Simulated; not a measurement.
# Y_Sc in MgSc2S4 (Fd-3m), charge 0, part 2 of 2

One charge state (0) of a substitutional impurity in MgSc2S4 (Fd-3m), run in a cell of 56 host atoms with 1 Sc taken out and 1 Y put in.

Plane-wave PAW DFT, PBEsol; relaxation and single points of a defect supercell.

So far: Set-up; Relaxation, PBEsol.

### 3. Single point

Level of this step: plane-wave PAW DFT, PBEsol; single point of a neutral defect supercell on the structure relaxed with PBEsol.

The relaxed structure is kept and the sampling changed to a 2×2×2 shifted mesh. This run also reports how far each state near the gap is spread.

The sampling is now a 2×2×2 shifted mesh.

The input, q0.point/input.yaml:

```yaml
crystal:
  checkpoint: "../q0.relax.run"
  host: checkpoint
basis:
  ecutwfc: 420
  xc_grid: 2
hamiltonian:
  xc: pbesol
kpoints:
  mp_grid: { grid: [2, 2, 2], shift: [0.5, 0.5, 0.5] }
scf:
  occupations: { method: fermi_dirac, width: 0.01 }
  max_iter: 80
output:
  forces: true
  eigenvalues: true
  charged_corrections:
    epsilon: 6.61
    static_epsilon: 15.67
    defect_position: [0.625, 0.375, 0.375]
  eigenstates: { localisation: true }
  populations: true
  band_densities: [{ bands: [v1, v1] }, { bands: [c1, c1] }]
  write_density: true
  write_potential: true
  volumetric_format: npy
checkpoint:
  read: "../q0.relax.run"
  write: "../q0.point.run"
  compress: false
  write_wavefunctions: false
  write_every: 100000
```

Launch:

```console
dft run input.yaml --threads 4 --pin off --max-ram 7536MiB --backend cpu --events-out ev --progress --plain --runs-dir out
```

Numbers of over 12 decimals in the logs are rounded to 6 here.

Log:

```text
[...]
crystal.checkpoint: the structure is that of <dir>, a `relax` run, at its step 4: its result, under pbesol at a charge of 0 e; 56 atoms read, 0 with a starting moment; crystal.structure_sha256 for this input is
[...]
Crystal: 56 atoms, lattice volume = 1184.527 Å³
Basis set: ecut = 420 eV, 23031 PW (Γ), exchange–correlation on 144×144×144 points (8 copies of the dense FFT grid, shifted against one another)
Bands: 280, of which v1, the nominal top of the filled ones, is band 224 counted from 1 (223 counted from 0)
Symmetry: 1 space group operations
[...]
k-points: 4 of 8 (time reversal used)
[...]
Stability of the state it starts from, as read at its close in the unpolarized treatment: not read negative (Ritz values of 1 − χ₀K, real part plus size of imaginary part, from 1.1 to 1.8, by its mixing steps under no symmetry)
[...]
iter 1 solved again at ethr=1.35e-6 eV; its pass at ethr=3.10e-3 eV (dr2=6.04e-3 eV) is discarded
[...]
SCF iter   7: F=-79181.098496 eV  HF=-79181.098496 eV  |F-HF|=4.95e-9  |Δ(HF+E_count)|=   1.80e-8  Δρ=1.02e-6  dr2=2.26e-8  ethr=2.23e-11  ⟨swp⟩=7.0  Hψ=5936  notcnv=0
SCF 1 converged in 7 iterations: F = -79181.098496 eV  dr2 = 2.26e-8
[...]
SCF converged after 7 iterations
Free energy (F): -79181.098496 eV
[...]
Internal energy: -79181.098496 eV  (E = F + TS)
E sigma→0 (E₀):  -79181.098496 eV
Fermi energy:    6.869195 eV
[...]
--- Forces (eV/Å), atoms counted from 1 ---
  atom   1  Mg    -0.00315127    -0.00401687    -0.00347594
  atom   2  Mg    -0.00078656    -0.00172733    -0.00010594
  [... 10 atoms left out ...]
  atom  13  Sc    -0.00305560    -0.00308812     0.00451276
  [... 4 atoms left out ...]
  atom  18  Sc    -0.00172347     0.00180598    -0.00163925
  atom  19  Sc     0.00504868    -0.00126467     0.00134032
  [... 3 atoms left out ...]
  atom  23  Y      0.00140503    -0.00070592    -0.00091047
  [... 7 atoms left out ...]
  atom  31  S      0.00328894     0.00159819     0.00280240
  [... 8 atoms left out ...]
  atom  40  S     -0.00819430     0.00122130     0.00280926
  atom  41  S     -0.00315158    -0.00248103    -0.00258396
  [... 5 atoms left out ...]
  atom  47  S      0.00785878    -0.00242437    -0.00011754
  [... 3 atoms left out ...]
  atom  51  S      0.00741674     0.00118593    -0.00174977
  [... 3 atoms left out ...]
  atom  55  S     -0.00797179     0.00302664    -0.00176588
  [... 1 atom left out ...]
  max |Σ_I F_I| component: 2.08e-6 eV/Å
--- Band table (eV) ---
[...]
[... further k-points left out ...]
--- Löwdin populations: 56 sites ---
  site symbol       q [e]
     0     Mg      8.5580
     1     Mg      8.5559
  [... 10 atoms left out ...]
    12     Sc     10.1824
  [... 4 atoms left out ...]
    17     Sc     10.1824
    18     Sc     10.1823
  [... 3 atoms left out ...]
    22      Y     10.3817
  [... 7 atoms left out ...]
    30      S      6.6783
  [... 8 atoms left out ...]
    39      S      6.6788
    40      S      6.6782
  [... 5 atoms left out ...]
    46      S      6.6789
  [... 3 atoms left out ...]
    50      S      6.6788
  [... 3 atoms left out ...]
    54      S      6.6788
  [... 1 atom left out ...]
  spilling = 0.004880 (of n_electrons = 448.000000)
--- Band densities, each state counted as filled ---
  window                                       electrons  max residual (eV)  cut levels
  bands: [v1, v1]                               2.000000             1.2e-9           1
  bands: [c1, c1]                               2.000000             2.2e-4           0
```

The job ended after 1.8 min (4 threads of Arm Neoverse V1, shared host; peak memory 5.4 GiB).

Under PBEsol at a 2×2×2 shifted mesh the largest force component on this structure is 0.01 eV/Å.

From eigenstates.tsv, first k-point; energies on the run's zero. The participation number counts the atoms that a state is spread over, of 56; bands count from 0.

```tsv
spin	band	energy (eV)	occupation	participation	largest share on	share
both	218	5.322	2.00	24.0	S52	0.08
both	219	5.559	2.00	32.0	S43	0.04
both	220	5.585	2.00	31.3	S30	0.06
both	221	5.587	2.00	29.3	S31	0.07
both	222	5.865	2.00	37.0	S31	0.04
both	223	5.880	2.00	36.2	S31	0.04
both	224	7.858	0.00	37.9	Sc10	0.04
both	225	7.986	0.00	29.2	Sc24	0.06
both	226	7.994	0.00	29.0	Sc14	0.06
both	227	8.161	0.00	28.3	Sc18	0.06
both	228	8.167	0.00	31.1	Sc21	0.06
```

Under PBEsol at the first k-point of a 2×2×2 shifted mesh, the highest filled state is spread over 36 of 56 atoms, and the lowest empty one, 1.98 eV above it, is spread over 38 of 56 atoms.

Valence electrons by atom (Löwdin), nearest atoms first, with the excess over far atoms of the same element, which can also hold differences between inequivalent host sites (the log counts sites from 0):

```tsv
atom	distance from the centre (Å)	electrons	excess
Y23	0.00	10.382	-
S41	2.68	6.678	-0.020
S51	2.68	6.679	-0.019
S47	2.68	6.679	-0.019
S55	2.68	6.679	-0.019
S40	2.68	6.679	-0.019
S31	2.68	6.678	-0.020
Sc13	3.78	10.182	0.002
```

Smooth density of the highest filled band in the ac plane at fractional y = 0.375, through the centre, with atoms of Sc and Y and S within 0.45 Å of it.

Ten even steps from '_' (0.00 × 1e-2 Å⁻³) to '@' (1.89 × 1e-2 Å⁻³), each cell a mean:
```
__________________::::::..______________________::====::..__
______________..--**##==::..__________________..==%%**--::..
..____....____..==@@##..::--..________________..==++..--**==
..____....____..::==::--##++::__________________..::--%%@@==
__________________..--****--..____________________..--++==::
____......__________..::::..________________________......__
__..==++==::____________________..----..____________________
__--%%@@++::..________________..==##++::..__________________
..--++--__====::______..______::==++..::==::________________
__..::::++%%++::______________..::--==%%##--________________
____..::====::..________________..::++**==..________________
________....________....__________....::..__________________
________________..::==--..______________________..::....____
________________::++##==--::..________________::==**++::..__
________________::==--__++**--______________..--**%%--::--..
________________....::==%%**--..______....____::====..++++::
____________________..--==--..__________________..::==**==::
______________________....________________________..::::..__
__..::::..______________________..::----..__________________
..--****--..____________________::**%%**--..________________
::++##--..--::__________________::**++::----..______..______
..----::**%%==..________________..::::::**++::______________
__..::++@@**--____________________..::==++--..______________
____..::--::..______________________......________....______
```
Columns run along a (10.6 Å), rows up along c (10.6 Å). Atoms in or near the plane, at fractional coordinates: Sc at (0.37, 0.63), Sc at (0.88, 0.12), Sc at (0.13, 0.87), Y at (0.63, 0.38), S at (0.37, 0.87), S at (0.88, 0.36), S at (0.37, 0.39), S at (0.88, 0.88), S at (0.13, 0.63), S at (0.64, 0.12), S at (0.12, 0.12), S at (0.61, 0.63).

Smooth density of the lowest empty band in the ac plane at fractional y = 0.375, through the centre, with atoms of Sc and Y and S within 0.45 Å of it.

Ten steps, logarithmic in the rise over the least value, from '_' (0.00 × 1e-2 Å⁻³) to '@' (3.66 × 1e-2 Å⁻³), each cell a mean:
```
::----::::====--::____::----------::::..______..::--::......
::==####****++----::..--====--::::::....________..::--::....
..::##@@@@##--::::--::--==--::..................::--::::::::
--==**%%@@%%==....::::::::..________......::::--==++==::::--
--++++==++++==::....::----::..______....::::----====--....::
::----::..::::::::....::----::..____..::------------::____..
..::::::::....::--==--..====--::..__::----------::::..______
__..::::::::....--**%%##**++==--::..--====--::::::....______
..::--::..::::....++@@@@%%==::::::::..----::................
::--====::::------++##%%%%++::....::::::::..________......::
----==--....::--==++++--++==::......::--::..________....::::
------::..____::------....::::::......::--::::..______..::--
----::..________..::::::......::::::..::------::..__..::----
--::::....________..::::::......--++==::====--::::::::====--
::..............::----..::::..__..--==--::..::::----::====--
______......::::--====--::--::::------==++::__..::::..::::..
________..::::--------::..::::--====::::==--........::::..__
..______::::--------::..____..::----::__..::::........::::::
::..__..::--------::....______..::::::........::--::..--==--
--::::::======--::::....________..::----::....::++##******==
::----..====--::..........______..::::::::::....==%%@@%%++::
..::::::::::..______..........::::====::::::::--++##@@@@##::
......::--::..________....::::----====--....::==++++==**++--
::......::--::..______..::------------..____::--==--....::::
```
Columns run along a (10.6 Å), rows up along c (10.6 Å). Atoms in or near the plane, at fractional coordinates: Sc at (0.37, 0.63), Sc at (0.88, 0.12), Sc at (0.13, 0.87), Y at (0.63, 0.38), S at (0.37, 0.87), S at (0.88, 0.36), S at (0.37, 0.39), S at (0.88, 0.88), S at (0.13, 0.63), S at (0.64, 0.12), S at (0.12, 0.12), S at (0.61, 0.63).

Valence density in the ac plane at fractional y = 0.375, through the centre, with atoms of Sc and Y and S within 0.45 Å of it. It is the smooth field of the valence electrons, not physical close to the nuclei.

Values in e/Å³, 13 rows by 16 columns, each cell a mean:
```
0.2 1.0 1.4 0.2 0.2 0.6 0.6 0.2 0.1 0.0 0.0 0.0 0.2 0.7 0.9 0.5
0.5 4.4 5.9 1.0 0.6 0.9 0.9 0.5 0.1 0.0 0.0 0.0 0.3 0.9 0.7 0.9
0.2 1.0 1.4 0.3 0.3 0.8 0.8 0.3 0.1 0.0 0.1 0.1 0.2 0.5 0.7 0.3
0.1 0.5 0.7 0.3 0.2 0.6 0.7 0.2 0.2 0.5 0.5 0.2 0.1 0.1 0.1 0.1
0.3 0.9 0.8 0.8 0.5 4.3 5.3 0.8 0.6 0.9 0.9 0.5 0.1 0.0 0.0 0.0
0.2 0.7 0.8 0.5 0.3 1.9 2.4 0.4 0.4 0.9 0.9 0.3 0.1 0.0 0.0 0.0
0.1 0.1 0.1 0.1 0.1 0.4 0.5 0.2 0.1 0.4 0.4 0.1 0.1 0.2 0.2 0.1
0.1 0.0 0.0 0.1 0.4 0.9 0.9 0.6 0.4 2.3 2.7 0.8 0.3 0.8 0.9 0.5
0.1 0.0 0.0 0.1 0.3 0.9 0.9 0.5 0.4 2.3 2.7 0.8 0.4 1.0 0.9 0.6
0.1 0.1 0.1 0.1 0.1 0.2 0.2 0.1 0.1 0.3 0.5 0.2 0.2 0.4 0.5 0.2
0.3 0.7 0.8 0.3 0.1 0.0 0.0 0.0 0.2 0.7 0.9 0.6 0.2 1.6 2.5 0.5
0.6 0.9 0.8 0.5 0.1 0.0 0.0 0.0 0.3 1.0 0.8 0.8 0.4 3.9 5.6 1.1
0.2 0.6 0.7 0.2 0.1 0.1 0.1 0.1 0.1 0.4 0.5 0.3 0.1 0.5 0.8 0.2
```
Columns run along a (10.6 Å), rows up along c (10.6 Å). Atoms in or near the plane, at fractional coordinates: Sc at (0.37, 0.63), Sc at (0.88, 0.12), Sc at (0.13, 0.87), Y at (0.63, 0.38), S at (0.37, 0.87), S at (0.88, 0.36), S at (0.37, 0.39), S at (0.88, 0.88), S at (0.13, 0.63), S at (0.64, 0.12), S at (0.12, 0.12), S at (0.61, 0.63).

### 4. Outcome

- charge: 0
- total moment: none, the run has no spin polarisation
- energy gained in the first finished relaxation of this state as set up: 0.92 eV, from the randomly displaced start
- largest displacement from the ideal sites: 0.13 Å
- neighbours of Y23: S 2.68, S 2.68, S 2.68, S 2.68, S 2.68, S 2.68 Å
- move of Y23 off its site: 0.00 Å
- highest filled state at the first k-point: spread over 36 of 56 atoms
- lowest empty state at the first k-point: 1.98 eV above it, spread over 38 of 56 atoms

**Reading.** At charge 0 the cell relaxes by 0.92 eV from its start (a figure that depends in part on that start) in its first finished relaxation; after the last one (PBEsol) atoms stand up to 0.13 Å from the ideal sites; at the first k-point the highest filled state is spread over 36 of 56 atoms and the lowest empty one lies 1.98 eV above it. place-levels (PBEsol) holds charge 0 at 0 μB, and puts (+1/0) at 0.00 eV (with band filling) and (0/−1) at 1.47 eV (with band filling) above the valence top, with a gap of 1.46 eV. The energy fell by 0.921 eV from the randomly displaced start; against the sites as typed, S51 ends farthest off, by 0.13 Å, once the mean shift is taken out. What this leaves open: PBEsol makes the gap too small and tends to spread out bound carriers.

[Logs are printed without paths, hosts, clocks, repeated set-up lines and the standing remarks that a program may print on its own settings, such as how far it seeks lower states.]

[Hosts, paths, dates, database ids (printed as entryN), source tags and the programs' standing remarks are cut or masked in the printed files.]

[A defect's name tells the site on which it was built; relaxed atoms can leave that site.]

[For some hosts the program warned that the k-mesh of the response run may be too coarse for force constants and the static dielectric constant; such warnings are not shown here.]
